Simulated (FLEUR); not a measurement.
## TiBe2: parallel and opposed starts

Does TiBe2 prefer parallel or opposed moments?

Method: PBE; all-electron FLAPW, Dirac cores, scalar-relativistic bands, in FLEUR MaX-R8.1.

### Step 1. The starting structure

It takes space group Fd-3m (No. 227, cubic). The conventional cell has a = 6.438 Å, b = 6.438 Å, c = 6.438 Å, α = 90.00°, β = 90.00°, γ = 90.00°. Ti has 12 Be at 2.67 Å and 4 Ti at 2.79 Å nearest. Nearest to Be lie 6 Be at 2.28 Å and 6 Ti at 2.67 Å. Farther neighbours are not listed.

As a file:

```xyz
6
Lattice="0.0000 3.2189 3.2189 3.2189 0.0000 3.2189 3.2189 3.2189 0.0000" Properties=species:S:1:pos:R:3 pbc="T T T"
Ti    1.6094    1.6094    1.6094
Ti    0.0000    0.0000    0.0000
Be    2.4141    4.0236    2.4141
Be    2.4141    2.4141    4.0236
Be    4.0236    2.4141    2.4141
Be    4.0236    4.0236    4.0236
```

The cell comes from a database of computed structures and need not be the stable phase.

### Step 2. Run 1 (ferro ++)

The parallel start comes first: it shows whether parallel moments hold.

inpgen writes inp.xml from crystal.txt; cutoffs, mixing, functional, smearing and local orbitals are then set in the file. The k list default-1 (kpts.xml, not shown) is a Γ-centred 8×8×8 mesh; where the ranks do not divide the number of points, some are split in two of half the weight.

inp.xml reads:

```
<?xml version="1.0" encoding="UTF-8" standalone="no"?>
<fleurInput fleurInputVersion="0.39">
   <comment>
      TiBe2
   </comment>
   <calculationSetup>
      <cutoffs Kmax="3.6" Gmax="10.8" GmaxXC="10.8" numbands="0"/>
      <scfLoop itmax="90" minDistance="0.00002" maxIterBroyd="15" imix="Anderson" alpha="0.05" precondParam="0.0" spinf="2.0" sdNocoIR="T"/>
      <coreElectrons ctail="T" frcor="F" kcrel="0" coretail_lmax="0"/>
      <xcFunctional name="pbe" relativisticCorrections="F"/>
      <magnetism jspins="2"/>
      <soc l_soc="F" theta="0.0" phi="0.0" spav="F"/>
      <expertModes spex="0" secvar="F"/>
      <geometryOptimization l_f="F" forcealpha="1.0" forcemix="BFGS" epsdisp="0.00001" epsforce="0.00001"/>
      <ldaU l_linMix="F" mixParam="0.05" spinf="1.0"/>
   </calculationSetup>
   <cell>
      <bzIntegration valenceElectrons="32.0" mode="hist" fermiSmearingEnergy="0.00183747">
         <kPointListSelection listName="default-1"/>
         <xi:include xmlns:xi="http://www.w3.org/2001/XInclude" href="kpts.xml"> </xi:include>
      </bzIntegration>
      <xi:include xmlns:xi="http://www.w3.org/2001/XInclude" href="sym.xml"> </xi:include>
      <bulkLattice scale="1.0">
         <bravaisMatrix>
            <row-1>    0.0000000000000000     6.0827629496050477     6.0827629496050477</row-1>
            <row-2>    6.0827629496050477     0.0000000000000000     6.0827629496050477</row-2>
            <row-3>    6.0827629496050477     6.0827629496050477     0.0000000000000000</row-3>
         </bravaisMatrix>
      </bulkLattice>
   </cell>
   <atomSpecies>
      <species name="Titanium (1.001" element="Ti" atomicNumber="22">
         <mtSphere radius="2.57" gridPoints="849" logIncrement="0.014"/>
         <atomicCutoffs lmax="10" lnonsphr="8"/>
         <electronConfig flipSpins="F">
            <coreConfig>(1s1/2) (2s1/2) (2p1/2) (2p3/2)</coreConfig>
            <valenceConfig>(3s1/2) (3p1/2) (3p3/2) (4s1/2) (3d3/2) (3d5/2)</valenceConfig>
            <stateOccupation state="(3d3/2)" spinUp="0.4" spinDown="0.4"/>
            <stateOccupation state="(3d5/2)" spinUp="1.1005" spinDown="0.0995"/>
         </electronConfig>
         <energyParameters s="4" p="4" d="3" f="4"/>
         <lo type="SCLO" l="0" n="3" eDeriv="0"/>
         <lo type="SCLO" l="1" n="3" eDeriv="0"/>
      </species>
      <species name="Beryllium (Be)" element="Be" atomicNumber="4">
         <mtSphere radius="2.1" gridPoints="695" logIncrement="0.015"/>
         <atomicCutoffs lmax="8" lnonsphr="6"/>
         <electronConfig flipSpins="F">
            <coreConfig>(1s1/2)</coreConfig>
            <valenceConfig>(2s1/2)</valenceConfig>
         </electronConfig>
         <energyParameters s="2" p="2" d="3" f="4"/>
      </species>
   </atomSpecies>
   <atomGroups>
      <atomGroup species="Titanium (1.001">
         <relPos label="                   1">1.000/8.000 1.000/8.000 1.000/8.000</relPos>
         <relPos label="                   2">-1.000/8.000 -1.000/8.000 -1.000/8.000</relPos>
         <force calculate="T" relaxXYZ="TTT"/>
      </atomGroup>
      <atomGroup species="Beryllium (Be)">
         <relPos label="                   3">1.000/2.000 .0000000000 1.000/2.000</relPos>
         <relPos label="                   4">1.000/2.000 1.000/2.000 .0000000000</relPos>
         <relPos label="                   5">.0000000000 1.000/2.000 1.000/2.000</relPos>
         <relPos label="                   6">1.000/2.000 1.000/2.000 1.000/2.000</relPos>
         <force calculate="T" relaxXYZ="TTT"/>
      </atomGroup>
   </atomGroups>
   <output dos="F" band="F" slice="F">
      <bandDOS minEnergy="-.5*Htr" maxEnergy="0.5*Htr" sigma="0.015" storeEVData="T"/>
      <plotting iplot="0" polar="F">
         <plot TwoD="T" vec1="  1.0  0.0  0.0" vec2="  0.0  1.0  0.0" vec3="  0.0  0.0  1.0" zero="  0.0  0.0  0.0" file="plot"/>
      </plotting>
      <moessbauerParams electricFieldGradient="F" isomerShift="F" coreHyperfine="F" valenceHyperfine="F"/>
   </output>
</fleurInput>
```

crystal.txt reads:

```
TiBe2
&input film=F cartesian=F /
0.00000000000  3.21885953230  3.21885953230
3.21885953230  0.00000000000  3.21885953230
3.21885953230  3.21885953230  0.00000000000
1.8897261246
1.0 1.0 1.0

6
22 0.25000000000  0.25000000000  0.25000000000 : 1.001
22 0.00000000000  0.00000000000  0.00000000000 : 1.001
4 0.62500000000  0.12500000000  0.62500000000
4 0.62500000000  0.62500000000  0.12500000000
4 0.12500000000  0.62500000000  0.62500000000
4 0.62500000000  0.62500000000  0.62500000000

&kpt div1=8 div2=8 div3=8 gamma=T /
```

The run is started by

```
> OMP_NUM_THREADS=1 inpgen -f crystal.txt > inpgen.log  # inp.xml is then edited as shown
> OMP_NUM_THREADS=1 mpirun -n 4 fleur_MPI > fleur.log
```

What it wrote:

```text
Welcome to FLEUR        (www.flapw.de)
      MaX-Release 8.1          (www.max-centre.eu)

 ========== k-point set info ==========
 Selected k-point list: default-1
 k-point list type: mesh
 0 x 0 x 0
 Number of k points: 32

 ------------Calculation Setup---------------------------
 Number of MPI-tasks      :            4
 Number of PE/node        :            4
 Number of OMP-threads    :            1
 k-points in parallel     :            4
 pe's per k-point         :            1
 No of k-point loops      :            8
 Eigenvalue solver        :       lapack
 Number of basis functions:          399
 Approximate size of matrices (H+S) per k-point:         0.002 GB
 --------------------------------------------------------
Nuclear radius smaller than smallest radial mesh point for atom type 2 -- skipping its core isomer shift
 Iteration:     1   Distance:      12.07267193 me/bohr^3
Nuclear radius smaller than smallest radial mesh point for atom type 2 -- skipping its core isomer shift
 Iteration:     2   Distance:       9.78691619 me/bohr^3
Nuclear radius smaller than smallest radial mesh point for atom type 2 -- skipping its core isomer shift
 Iteration:     3   Distance:       4.49351211 me/bohr^3
Nuclear radius smaller than smallest radial mesh point for atom type 2 -- skipping its core isomer shift
 Iteration:     4   Distance:       3.96029948 me/bohr^3
Nuclear radius smaller than smallest radial mesh point for atom type 2 -- skipping its core isomer shift
 Iteration:     5   Distance:       1.05429337 me/bohr^3
Nuclear radius smaller than smallest radial mesh point for atom type 2 -- skipping its core isomer shift
 Iteration:     6   Distance:       0.97501136 me/bohr^3
Nuclear radius smaller than smallest radial mesh point for atom type 2 -- skipping its core isomer shift
 Iteration:     7   Distance:       1.20486284 me/bohr^3
Nuclear radius smaller than smallest radial mesh point for atom type 2 -- skipping its core isomer shift
 Iteration:     8   Distance:       0.46221350 me/bohr^3
Nuclear radius smaller than smallest radial mesh point for atom type 2 -- skipping its core isomer shift
 Iteration:     9   Distance:       0.28801527 me/bohr^3
Nuclear radius smaller than smallest radial mesh point for atom type 2 -- skipping its core isomer shift
 Iteration:    10   Distance:       0.30931012 me/bohr^3
Nuclear radius smaller than smallest radial mesh point for atom type 2 -- skipping its core isomer shift
 Iteration:    11   Distance:       0.02952249 me/bohr^3
Nuclear radius smaller than smallest radial mesh point for atom type 2 -- skipping its core isomer shift
 Iteration:    12   Distance:       0.02558143 me/bohr^3
Nuclear radius smaller than smallest radial mesh point for atom type 2 -- skipping its core isomer shift
 Iteration:    13   Distance:       0.02287620 me/bohr^3
Nuclear radius smaller than smallest radial mesh point for atom type 2 -- skipping its core isomer shift
 Iteration:    14   Distance:       0.00777105 me/bohr^3
Nuclear radius smaller than smallest radial mesh point for atom type 2 -- skipping its core isomer shift
 Iteration:    15   Distance:       0.00204888 me/bohr^3
Nuclear radius smaller than smallest radial mesh point for atom type 2 -- skipping its core isomer shift
 Iteration:    16   Distance:       0.00196694 me/bohr^3
Nuclear radius smaller than smallest radial mesh point for atom type 2 -- skipping its core isomer shift
 Iteration:    17   Distance:       0.00059086 me/bohr^3
Nuclear radius smaller than smallest radial mesh point for atom type 2 -- skipping its core isomer shift
 Iteration:    18   Distance:       0.00013716 me/bohr^3
Nuclear radius smaller than smallest radial mesh point for atom type 2 -- skipping its core isomer shift
 Iteration:    19   Distance:       0.00006977 me/bohr^3
Nuclear radius smaller than smallest radial mesh point for atom type 2 -- skipping its core isomer shift
 Iteration:    20   Distance:       0.00007993 me/bohr^3
Nuclear radius smaller than smallest radial mesh point for atom type 2 -- skipping its core isomer shift
 Iteration:    21   Distance:       0.00004069 me/bohr^3
Nuclear radius smaller than smallest radial mesh point for atom type 2 -- skipping its core isomer shift
 Iteration:    22   Distance:       0.00000779 me/bohr^3

 ********************************************************************
 Run finished successfully
 Stop message:
   all done
 ********************************************************************

--- out.xml (last complete iteration) ---
<iteration numberForCurrentRun="   22" overallNumber="   22">
         <energyParameters units="Htr">
            <atomicEP atomType="1" spin="1" branch="4s" branchLowest="-1.81" branchHighest="1.73" value="0.1521167682"/>
            <atomicEP atomType="1" spin="1" branch="4p" branchLowest="-0.91" branchHighest="2.19" value="0.2637187389"/>
            <atomicEP atomType="1" spin="1" branch="3d" branchLowest="-9.99" branchHighest="0.47" value="0.2716401327"/>
            <atomicEP atomType="1" spin="1" branch="4f" branchLowest="-9.99" branchHighest="2.72" value="0.5481943546"/>
            <loAtomicEP atomType="1" spin="1" branch="3s" branchLowest="-19.24" branchHighest="-1.81" value="-1.8205670898"/>
            <loAtomicEP atomType="1" spin="1" branch="3p" branchLowest="-15.83" branchHighest="-0.91" value="-0.9491712164"/>
            <atomicEP atomType="2" spin="1" branch="2s" branchLowest="-3.37" branchHighest="1.46" value="0.1313573545"/>
            <atomicEP atomType="2" spin="1" branch="2p" branchLowest="-9.99" branchHighest="1.33" value="0.2600364878"/>
            <atomicEP atomType="2" spin="1" branch="3d" branchLowest="-9.99" branchHighest="3.17" value="0.4664566285"/>
            <atomicEP atomType="2" spin="1" branch="4f" branchLowest="-9.99" branchHighest="5.07" value="0.6272735825"/>
            <atomicEP atomType="1" spin="2" branch="4s" branchLowest="-1.78" branchHighest="1.76" value="0.1906882383"/>
            <atomicEP atomType="1" spin="2" branch="4p" branchLowest="-0.89" branchHighest="2.22" value="0.3027085498"/>
            <atomicEP atomType="1" spin="2" branch="3d" branchLowest="-9.99" branchHighest="0.50" value="0.3040022891"/>
            <atomicEP atomType="1" spin="2" branch="4f" branchLowest="-9.99" branchHighest="2.75" value="0.5875829547"/>
            <loAtomicEP atomType="1" spin="2" branch="3s" branchLowest="-19.23" branchHighest="-1.78" value="-1.7944572161"/>
            <loAtomicEP atomType="1" spin="2" branch="3p" branchLowest="-15.83" branchHighest="-0.89" value="-0.9226839256"/>
            <atomicEP atomType="2" spin="2" branch="2s" branchLowest="-3.37" branchHighest="1.46" value="0.1312884268"/>
            <atomicEP atomType="2" spin="2" branch="2p" branchLowest="-9.99" branchHighest="1.33" value="0.2599792383"/>
            <atomicEP atomType="2" spin="2" branch="3d" branchLowest="-9.99" branchHighest="3.17" value="0.4664320815"/>
            <atomicEP atomType="2" spin="2" branch="4f" branchLowest="-9.99" branchHighest="5.07" value="0.6272518520"/>
         </energyParameters>
         <bandgap value="0.0167707147" units="eV"/>
         <sumValenceSingleParticleEnergies value="-15.8126642922" units="Htr"/>
         <FermiEnergy value="0.2620262344" units="Htr"/>
         <valenceDensity>
            <mtCharges spin="1">
               <mtCharge atomType="1" total="5.8513852" s="1.1676474" p="3.2091935" d="1.4600179" f="0.0122720"/>
               <mtCharge atomType="2" total="0.6888344" s="0.2441418" p="0.4162117" d="0.0245143" f="0.0035085"/>
            </mtCharges>
            <mtCharges spin="2">
               <mtCharge atomType="1" total="4.9623823" s="1.1505249" p="3.1375945" d="0.6623471" f="0.0103144"/>
               <mtCharge atomType="2" total="0.6724887" s="0.2449123" p="0.4062715" d="0.0189255" f="0.0021031"/>
            </mtCharges>
            <spinDependentCharge spin="1" total="17.1125473" interstitial="2.6544393" mtSpheres="14.4581081"/>
            <spinDependentCharge spin="2" total="14.8874527" interstitial="2.2727333" mtSpheres="12.6147194"/>
            <totalCharge value="32.0000000000"/>
         </valenceDensity>
         <coreStates atomType="     1" atomicNumber=" 22" spin="1" kinEnergy="    396.5650451235" eigValSum="   -245.1494438873" lostElectrons=" 0.000000">
            <state n="1" l="0" j="0.5" energy="-178.4019319337" weight="1.0000000000"/>
            <state n="2" l="0" j="0.5" energy="-19.2421884097" weight="1.0000000000"/>
            <state n="2" l="1" j="0.5" energy="-15.9764628108" weight="1.0000000000"/>
            <state n="2" l="1" j="1.5" energy="-15.7644303665" weight="2.0000000000"/>
         </coreStates>
         <coreStates atomType="     1" atomicNumber=" 22" spin="2" kinEnergy="    396.6490290851" eigValSum="   -245.1234459758" lostElectrons=" 0.000000">
            <state n="1" l="0" j="0.5" energy="-178.4016832262" weight="1.0000000000"/>
            <state n="2" l="0" j="0.5" energy="-19.2346152128" weight="1.0000000000"/>
            <state n="2" l="1" j="0.5" energy="-15.9704856328" weight="1.0000000000"/>
            <state n="2" l="1" j="1.5" energy="-15.7583309520" weight="2.0000000000"/>
         </coreStates>
         <coreStates atomType="     2" atomicNumber="  4" spin="1" kinEnergy="      6.7165789207" eigValSum="     -3.3708659224" lostElectrons=" 0.000126">
            <state n="1" l="0" j="0.5" energy="-3.3708659224" weight="1.0000000000"/>
         </coreStates>
         <coreStates atomType="     2" atomicNumber="  4" spin="2" kinEnergy="      6.7165927939" eigValSum="     -3.3708240044" lostElectrons=" 0.000126">
            <state n="1" l="0" j="0.5" energy="-3.3708240044" weight="1.0000000000"/>
         </coreStates>
         <allElectronCharges>
            <spinDependentCharge spin="1" total="31.1125473" interstitial="2.6549075" mtSpheres="28.4576398"/>
            <spinDependentCharge spin="2" total="28.8874527" interstitial="2.2732016" mtSpheres="26.6142511"/>
            <totalCharge value="59.9999999674"/>
         </allElectronCharges>
         <magneticMomentsInMTSpheres units="muBohr">
            <globalMagMoment atomType="1" vec="0.00000   0.00000   0.88900"/>
            <localMagMoment atomType="1" vec="0.00000   0.00000   0.88900"/>
            <globalMagMoment atomType="2" vec="0.00000   0.00000   0.01635"/>
            <localMagMoment atomType="2" vec="0.00000   0.00000   0.01635"/>
         </magneticMomentsInMTSpheres>
         <moessbauerParams unitsHFF="kG" unitsIS="e/bohr^3" unitsEFG="Htr/bohr^2">
         </moessbauerParams>
         <totalEnergy value="    -1766.7573533872" units="Htr">
            <sumOfEigenvalues value="    -1023.3252037256">
               <coreElectrons value="-1007.5125394334"/>
               <valenceElectrons value="-15.8126642922"/>
            </sumOfEigenvalues>
            <densityCoulombPotentialIntegral value="-2681.8257267018"/>
            <densityEffectivePotentialIntegral value="-2806.1201236831"/>
            <chargeDenXCDenIntegral value="-96.0549206060"/>
            <FockExchangeEnergyValence value="0.0000000000"/>
            <FockExchangeEnergyCore value="0.0000000000"/>
            <atomTypeDependentContributions atomType="1">
               <electronNucleiInteractionDifferentMTs value="2025.7990265881"/>
               <MadelungTerm value="-15.5224021354"/>
            </atomTypeDependentContributions>
            <atomTypeDependentContributions atomType="2">
               <electronNucleiInteractionDifferentMTs value="66.7307276087"/>
               <MadelungTerm value="-4.5323330556"/>
            </atomTypeDependentContributions>
            <tkbTimesEntropy value="0.0008633221"/>
            <freeEnergy value="-1766.7582167092"/>
            <extrapolationTo0K value="-1766.7577850482"/>
         </totalEnergy>
         <densityConvergence units="me/bohr^3">
            <chargeDensity spin="1" distance="0.0000034019"/>
            <chargeDensity spin="2" distance="0.0000047734"/>
            <overallChargeDensity distance="0.0000028336"/>
            <spinDensity distance="0.0000077902"/>
         </densityConvergence>
      </iteration>
```

The job ended after 17 s (4 MPI ranks of AMD EPYC 9R45, shared host; peak memory 0.3 GiB).

Spin moment in the muffin-tin sphere by atom:

| atom | spin moment in the muffin-tin sphere (μB) |
| --- | --- |
| Ti1 | 0.889 |
| Ti2 | 0.889 |
| Be3 | 0.016 |
| Be4 | 0.016 |
| Be5 | 0.016 |
| Be6 | 0.016 |

Read from the output:

* free energy: -48075.9402 eV
* program's band gap on this mesh (in a metal only a level spacing): 0.01677 eV
* magnetization: 2.225 μB
* final state: ferromagnetic

After 22 cycles the largest moment stands at 0.889 μB.

(Part 1 of 2 ends here.)

[Logs and program files are shortened in this print: banners, set-up blocks, solver, clock and traceback lines can be left out without a mark of their own.]

[Logs are printed without paths, hosts, clocks, repeated set-up lines and the standing remarks that a program may print on its own settings, such as how far it seeks lower states.]

[Hosts, paths, dates, database ids (printed as entryN), source tags and the programs' standing remarks are cut or masked in the printed files.]

[Where a cell is said to come from a database of computed structures, the database is the Materials Project.]
